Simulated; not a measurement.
# Charge state 0 of C_S in MgSc2S4 (Fd-3m), part 2 of 2

One charge state (0) of a substitutional impurity in MgSc2S4 (Fd-3m), run in a cell of 56 host atoms with 1 S taken out and 1 C put in.

Plane-wave PAW DFT, PBEsol; relaxation and single points of a defect supercell.

So far: The structure; Relaxation, PBEsol.

### Step 3. Single point on the relaxed structure

Level of this step: plane-wave PAW DFT, PBEsol; single point of a neutral defect supercell on the structure relaxed with PBEsol.

Defect states can disperse in a cell of this size, so the energy is taken again at a 2×2×2 shifted mesh, on the relaxed structure. This run also reports how far each state near the gap is spread, and the spin density at the nuclei.

The sampling is now a 2×2×2 shifted mesh.

File q0_M2.point/input.yaml:

```yaml
crystal:
  checkpoint: "../q0_M2.relax.run"
  host: checkpoint
basis:
  ecutwfc: 420
  xc_grid: 2
hamiltonian:
  xc: pbesol
kpoints:
  mp_grid: { grid: [2, 2, 2], shift: [0.5, 0.5, 0.5] }
magnetization:
  spin_polarized: true
  initial_magnetization: 2
  spin_locking: { lock_magnetization: hard }
scf:
  occupations: { method: fermi_dirac, width: 0.01 }
  max_iter: 60
output:
  forces: true
  eigenvalues: true
  charged_corrections:
    epsilon: 6.61
    static_epsilon: 15.67
    defect_position: [0.383083, 0.616917, 0.616917]
  eigenstates: { localisation: true }
  populations: true
  efg: {}
  band_densities: [{ bands: [v1, v1] }, { bands: [c1, c1] }]
  write_density: true
  write_potential: true
  volumetric_format: npy
  elf: true
checkpoint:
  read: "../q0_M2.relax.run"
  write: "../q0_M2.point.run"
  compress: false
  write_wavefunctions: false
  write_every: 100000
```

Started as:

```console
$ dft run input.yaml --threads 4 --pin off --max-ram 7536MiB --backend cpu --events-out ev --progress --plain --runs-dir out
```

Numbers of over 12 decimals in the logs are rounded to 6 here.

Log:

```text
[...]
crystal.checkpoint: the structure is that of <dir>, a `relax` run, at its step 6: its result, under pbesol at a charge of 0 e; 56 atoms read, 0 with a starting moment; crystal.structure_sha256 for this input is
[...]
Crystal: 56 atoms, lattice volume = 1184.527 Å³
Basis set: ecut = 420 eV, 23031 PW (Γ), exchange–correlation on 144×144×144 points (8 copies of the dense FFT grid, shifted against one another)
Bands: 280, of which v1, the nominal top of the filled ones, is band 223 counted from 1 (222 counted from 0)
Symmetry: 1 space group operations
[...]
k-points: 4 of 8 (time reversal used)
[...]
Stability of the state it starts from, as read at its close in the collinear treatment: not read negative (Ritz values of 1 − χ₀K, real part plus size of imaginary part, from 0.65 to 1.1, by its mixing steps under no symmetry); [...]
Starting moments: Σ|m| = 2 μB on 56 of 56 sites; this step starts from the density that it was given
[...]
iter 1 solved again at ethr=1.82e-6 eV; its pass at ethr=3.10e-3 eV (dr2=8.14e-3 eV) is discarded
[...]
SCF iter   9: F=-76852.440330 eV  HF=-76852.440330 eV  |F-HF|=6.66e-9  |Δ(HF+E_count)|=   1.18e-8  Δρ=4.60e-7 (↑3.88e-7 ↓4.60e-7)  dr2=1.25e-8  dr2_m=3.35e-10  M=2.000 μB ∫|m|=2.071 μB  ethr=7.30e-12  ⟨swp⟩=7.0  Hψ=11206  notcnv=0
SCF 1 converged in 9 iterations: F = -76852.440330 eV  dr2 = 1.25e-8
[...]
SCF converged after 9 iterations
[...]
Magnetization: 2.0000 μB (224.0000 up, 222.0000 down)
Absolute magnetization: 2.0765 μB (∫|ρ↑−ρ↓|, with the PAW one-centre terms)
[...]
Per-site moments (μB) at R_I (Å): [(0.000318636, 1.008741), (0.000504372, 1.005619), (0.00038107, 1.005595), [... 53 left out ...]
Free energy (F): -76852.440330 eV
[...]
Internal energy: -76852.440330 eV  (E = F + TS)
E sigma→0 (E₀):  -76852.440330 eV
Fermi energy:    6.103400 (↑ 6.741381, ↓ 6.103400) eV
[...]
--- Forces (eV/Å), atoms counted from 1 ---
  atom   1  Mg     0.00022610    -0.00069742    -0.00138269
  atom   2  Mg     0.00866800    -0.00585673    -0.00634530
  [... 3 atoms left out ...]
  atom   6  Mg    -0.01732698    -0.02177889    -0.02167530
  [... 5 atoms left out ...]
  atom  12  Sc    -0.02597883    -0.04717414    -0.04613416
  atom  13  Sc     0.00988509     0.01599852     0.02613543
  [... 4 atoms left out ...]
  atom  18  Sc     0.00995349     0.02572430     0.01663498
  [... 7 atoms left out ...]
  atom  26  C      0.04885504     0.01936390     0.01781113
  [... 2 atoms left out ...]
  atom  29  S     -0.00154121    -0.00164339    -0.01131792
  atom  30  S     -0.00233308    -0.01057982    -0.00132841
  [... 9 atoms left out ...]
  atom  40  S      0.01888133    -0.00140871    -0.00832954
  atom  41  S     -0.00757045     0.01788381     0.01694175
  [... 13 atoms left out ...]
  atom  55  S      0.01955149    -0.00829979    -0.00148537
  [... 1 atom left out ...]
  max |Σ_I F_I| component: 2.37e-5 eV/Å
--- PAW observables at the nuclei: V_zz in 10²¹ V/m², potentials from the cell's mean, atoms counted from 1 ---
  [... 10 lines on atoms farther from the defect left out ...]
  atom   6  Mg V_zz =    -1.870521   η = 0.0669   by run symmetry: allowed
            electrostatic potential = -1100.536265 V   contact ρ = 7763.507767 e/Å³   contact ρ_s (e/Å³): all electrons -0.233470, valence -0.230417
  [... 10 lines on atoms farther from the defect left out ...]
  atom  12  Sc V_zz =    +1.598359   η = 0.1314   by run symmetry: allowed
[...]
atom  13  Sc V_zz =    +1.195060   η = 0.1530   by run symmetry: allowed
[...]
atom  18  Sc V_zz =    +1.195911   η = 0.1522   by run symmetry: allowed
[...]
atom  26  C  V_zz =    -4.539056   η = 0.0007   by run symmetry: allowed
[...]
atom  29  S  V_zz =    -1.644391   η = 0.8107   by run symmetry: allowed
[...]
atom  30  S  V_zz =    -1.643046   η = 0.8113   by run symmetry: allowed
[...]
atom  40  S  V_zz =    +2.037675   η = 0.3257   by run symmetry: allowed
[...]
atom  41  S  V_zz =    +1.870968   η = 0.2641   by run symmetry: allowed
[...]
atom  55  S  V_zz =    +2.037114   η = 0.3263   by run symmetry: allowed
[...]
--- Band table (eV; the first three rows and the last of 8) ---
[...]
[... further k-points left out ...]
--- Löwdin populations: 56 sites ---
  site symbol       q [e]    m [muB]
     0     Mg      8.5571     0.0001
     1     Mg      8.5604    -0.0004
  [... 3 atoms left out ...]
     5     Mg      8.5688    -0.0127
  [... 5 atoms left out ...]
    11     Sc     10.1783     0.0631
    12     Sc     10.1768     0.0581
  [... 4 atoms left out ...]
    17     Sc     10.1768     0.0581
  [... 7 atoms left out ...]
    25      C      4.8660     1.3748
  [... 2 atoms left out ...]
    28      S      6.7097     0.0225
    29      S      6.7097     0.0225
  [... 9 atoms left out ...]
    39      S      6.6821     0.0251
    40      S      6.6837     0.0193
  [... 13 atoms left out ...]
    54      S      6.6821     0.0252
  [... 1 atom left out ...]
  spilling = 0.004941 (of n_electrons = 446.000000)
--- Band densities, each state counted as filled ---
  window                                       electrons  max residual (eV)  cut levels
  bands: [v1, v1]                    1.000000 + 1.000000             4.2e-4           1
  bands: [c1, c1]                    1.000000 + 1.000000             3.8e-4           1
```

Wall time 2.6 min (4 threads of Intel Xeon 6975P-C (Granite Rapids), shared host); peak memory 6.3 GiB.

Reading the cycles: dr2 is the Hartree energy of the density residual (eV), the measure of convergence; HF is the Harris–Foulkes estimate of the energy, which meets the free energy F at convergence.

Under PBEsol at a 2×2×2 shifted mesh the largest force component on this structure is 0.05 eV/Å.

From eigenstates.tsv, first k-point; energies on the run's zero. The participation number counts the atoms that a state is spread over, of 56; bands count from 0.

```csv
spin,band,energy (eV),occupation,participation,largest share on,share
down,216,5.308,1.00,26.1,S31,0.09
down,217,5.313,1.00,35.5,S41,0.06
down,218,5.429,1.00,32.5,S29,0.06
down,219,5.580,1.00,24.2,C26,0.11
down,220,5.646,1.00,31.3,S31,0.06
down,221,5.888,1.00,10.9,C26,0.27
down,222,6.315,0.00,3.5,C26,0.51
down,223,6.417,0.00,3.9,C26,0.49
down,224,7.731,0.00,36.0,Sc11,0.05
down,225,7.838,0.00,28.4,Sc21,0.05
down,226,7.846,0.00,26.0,Sc16,0.07
up,218,5.241,1.00,14.1,C26,0.22
up,219,5.418,1.00,32.2,S29,0.06
up,220,5.441,1.00,28.6,C26,0.09
up,221,5.476,1.00,28.4,C26,0.09
up,222,5.723,1.00,36.5,C26,0.05
up,223,5.761,1.00,34.7,C26,0.07
up,224,7.722,0.00,36.5,Sc11,0.05
up,225,7.820,0.00,28.8,Sc24,0.05
up,226,7.823,0.00,27.7,Sc16,0.07
up,227,7.987,0.00,29.2,Sc23,0.07
up,228,8.015,0.00,29.6,Sc21,0.06
```

Under PBEsol at the first k-point of a 2×2×2 shifted mesh, the highest filled state is spin down, spread over 11 of 56 atoms, and the lowest empty one, 0.43 eV above it, is spin down, spread over 4 of 56 atoms.

Löwdin populations of the atoms near the centre, and their excess over far atoms of the same element, which can also hold differences between inequivalent host sites (the log counts sites from 0):

```csv
atom,distance from the centre (Å),electrons,excess
C26,0.16,4.866,-
Mg6,2.09,8.569,0.010
Sc12,2.42,10.178,0.009
Sc13,2.44,10.177,0.008
Sc18,2.44,10.177,0.008
S55,3.49,6.682,-0.021
S40,3.49,6.682,-0.021
S41,3.52,6.684,-0.020
```

The largest moments in the atoms' spheres: C26 0.91, Sc12 0.04, Sc13 0.04, Sc18 0.04, S36 0.03, S33 0.03 μB.

Isotropic hyperfine couplings from the contact spin densities (Fermi contact term with core polarisation, no dipolar part), the largest:

```csv
atom,isotope,distance from the centre (Å),contact spin density (e/Å³),A (MHz)
Sc12,45Sc,2.42,0.436,35.2
Sc13,45Sc,2.44,0.383,30.8
Sc18,45Sc,2.44,0.382,30.8
C26,13C,0.16,0.207,17.3
Mg6,25Mg,2.09,-0.233,4.7
S36,33S,5.03,0.100,2.6
S33,33S,5.05,0.0875,2.2
S34,33S,5.05,0.0874,2.2
Sc10,45Sc,5.87,0.0230,1.9
Sc9,45Sc,5.87,0.0229,1.8
```

Spin density in the ac plane at fractional y = 0.617, through the centre, with atoms of Sc and C and S within 0.45 Å of it.

Ten even steps from '_' (0.00 e/Å³) to '@' (0.59 e/Å³), each cell a mean:
```
____________________________________________________________
____________________________________________________________
____________________________________________________________
____________________________________________________________
____________________________________________________________
____________________________________________________________
____________________________________________________________
______________________..--::..______________________________
__________________..::==%%**::..____________________________
__________________::**@@@@++::..____________________________
__________________..==**==::..______________________________
____________________..::..__________________________________
____________________________________________________________
____________________________________________________________
____________________________________________________________
____________________________________________________________
____________________________________________________________
____________________________________________________________
____________________________________________________________
____________________________________________________________
____________________________________________________________
____________________________________________________________
____________________________________________________________
____________________________________________________________
```
Columns run along a (10.6 Å), rows up along c (10.6 Å). Atoms in or near the plane, at fractional coordinates: Sc at (0.13, 0.12), Sc at (0.61, 0.62), Sc at (0.38, 0.39), Sc at (0.88, 0.87), C at (0.39, 0.61), S at (0.88, 0.12), S at (0.37, 0.14), S at (0.86, 0.63), S at (0.12, 0.88), S at (0.62, 0.38), S at (0.13, 0.37), S at (0.63, 0.87).

Valence density in the ac plane at fractional y = 0.617, through the centre, with atoms of Sc and C and S within 0.45 Å of it. It is the smooth field of the valence electrons, not physical close to the nuclei.

Ten steps, logarithmic in the rise over the least value, from '_' (0.0 e/Å³) to '@' (7.1 e/Å³), each cell a mean:
```
::--==++++==::..____________....::--------::....::--==--::::
--==++++++++==::____________..::--++++++++==--::==##%%##++::
==++++====++==::..__________..::==++++++++++----**@@@@@@##--
--++++++++++==::..__________..::==++++++++++----**%%@@@@**--
::--==++++==--::..____________::--++++++++==--::--**##**--::
....::::::::::..........______..::--====--::::::::------::..
______............::::::::::....::--====::::::--==++++==--..
..____________..::--==++==--::::==##%%##++::--==++++++++==::
..____________..::==++****++==--**@@@@@@##==--++**====++++--
..____________..::==********==--++%%@@@@##----==++++++++==--
..______________..--==++++++--::--++****==::::--==++++==--::
..................::--====--::::::------::......::::::::::..
..::--====--::::..::==++++--::::--==++++==::..______........
::--++++++++==----++%%@@%%++----==++++++++==::____________..
::==++++==++++==--##@@@@@@##====++++--==++==::..__________..
::==++++++++++==--++%%@@%%++----++++++++++==::..____________
..--==++++++==--::--==++++--::::--==++++==--....____________
..::--====--::::::::------::......::::::::..................
....::====--::::--==++++==--::..______..____....::--------::
::--**%%%%**----==++++++++++--..____________..::==++++++++--
--++%%@@@@%%++--==++++==++++--..____________..--++++==++++++
--==##@@@@%%++--==++++++++++--..____________..--++++==++++==
::::==****++::::::--======--::..____________..::==++++++++--
::::::----::........::::::::....................::--====--::
```
Columns run along a (10.6 Å), rows up along c (10.6 Å). Atoms in or near the plane, at fractional coordinates: Sc at (0.13, 0.12), Sc at (0.61, 0.62), Sc at (0.38, 0.39), Sc at (0.88, 0.87), C at (0.39, 0.61), S at (0.88, 0.12), S at (0.37, 0.14), S at (0.86, 0.63), S at (0.12, 0.88), S at (0.62, 0.38), S at (0.13, 0.37), S at (0.63, 0.87).

Electrostatic potential energy in the ac plane at fractional y = 0.617, through the centre, with atoms of Sc and C and S within 0.45 Å of it. With pseudopotentials it is smooth inside the atoms' cores, unlike the true potential.

Ten even steps from '0' (-45 eV) to '9' (11 eV), each cell a mean:
```
998778999999999999889999877789
974335899999999987446898632368
862333799999999983232687400047
873224899999999984232688510047
997668999999999997546898754578
999999999999999999889999988899
999999999999999987778999877899
999999999987789863236898533589
999999999951158850003787333379
999999999840048851004788422479
999999999975589976457899866899
999999999988899998889999999999
999889999866689998778999999999
987435898520158873235899999999
984232687400047862433899999999
984233688520158873225899999999
998556899866689997678999999999
999888999988899999999999999999
998778899876799999999999998999
975224788522379999999999864479
862001688423259999999999623237
873002688633479999999999623237
986546899987899999999999864479
998888999999999999999999988899
```
Columns run along a (10.6 Å; values clipped at the 3rd and 97th percentile), rows up along c (10.6 Å). Atoms in or near the plane, at fractional coordinates: Sc at (0.13, 0.12), Sc at (0.61, 0.62), Sc at (0.38, 0.39), Sc at (0.88, 0.87), C at (0.39, 0.61), S at (0.88, 0.12), S at (0.37, 0.14), S at (0.86, 0.63), S at (0.12, 0.88), S at (0.62, 0.38), S at (0.13, 0.37), S at (0.63, 0.87).

### Step 4. Results

- charge: 0
- total moment: 2.00 μB, locked in the input
- energy gained in the first finished relaxation of this state as set up: 0.90 eV, from the randomly displaced start
- largest displacement from the ideal sites: 0.34 Å
- neighbours of C26: Mg 2.25, Sc 2.35, Sc 2.35, Sc 2.36, S 3.37, S 3.37, S 3.38 Å
- move of C26 off its site: 0.16 Å
- highest filled state at the first k-point: spin down, spread over 11 of 56 atoms
- lowest empty state at the first k-point: 0.43 eV above it, spin down, spread over 4 of 56 atoms
- largest moment in an atom's sphere: 0.91 μB on C26
- largest contact hyperfine coupling: 35 MHz (45Sc, Sc12)

At charge 0 the cell relaxes by 0.90 eV from its start (a figure that depends in part on that start) in its first finished relaxation; after the last one (PBEsol) atoms stand up to 0.34 Å from the ideal sites; at the first k-point the highest filled state is spread over 11 of 56 atoms and the lowest empty one lies 0.43 eV above it. place-levels (PBEsol) holds charge 0 at 2 μB (lowest) and 0 μB (0.32 eV over the lowest), and puts (0/−1) at 0.45 eV above the valence top, with a gap of 1.46 eV. The energy fell by 0.898 eV from the randomly displaced start; against the sites as typed, Mg6 ends farthest off, by 0.34 Å, once the mean shift is taken out. What this leaves open: PBEsol makes the gap too small and tends to spread out bound carriers.

[Logs are printed without paths, hosts, clocks, repeated set-up lines and the standing remarks that a program may print on its own settings, such as how far it seeks lower states.]

[Hosts, paths, dates, database ids (printed as entryN), source tags and the programs' standing remarks are cut or masked in the printed files.]

[A defect's name tells the site on which it was built; relaxed atoms can leave that site.]

[For some hosts the program warned that the k-mesh of the response run may be too coarse for force constants and the static dielectric constant; such warnings are not shown here.]
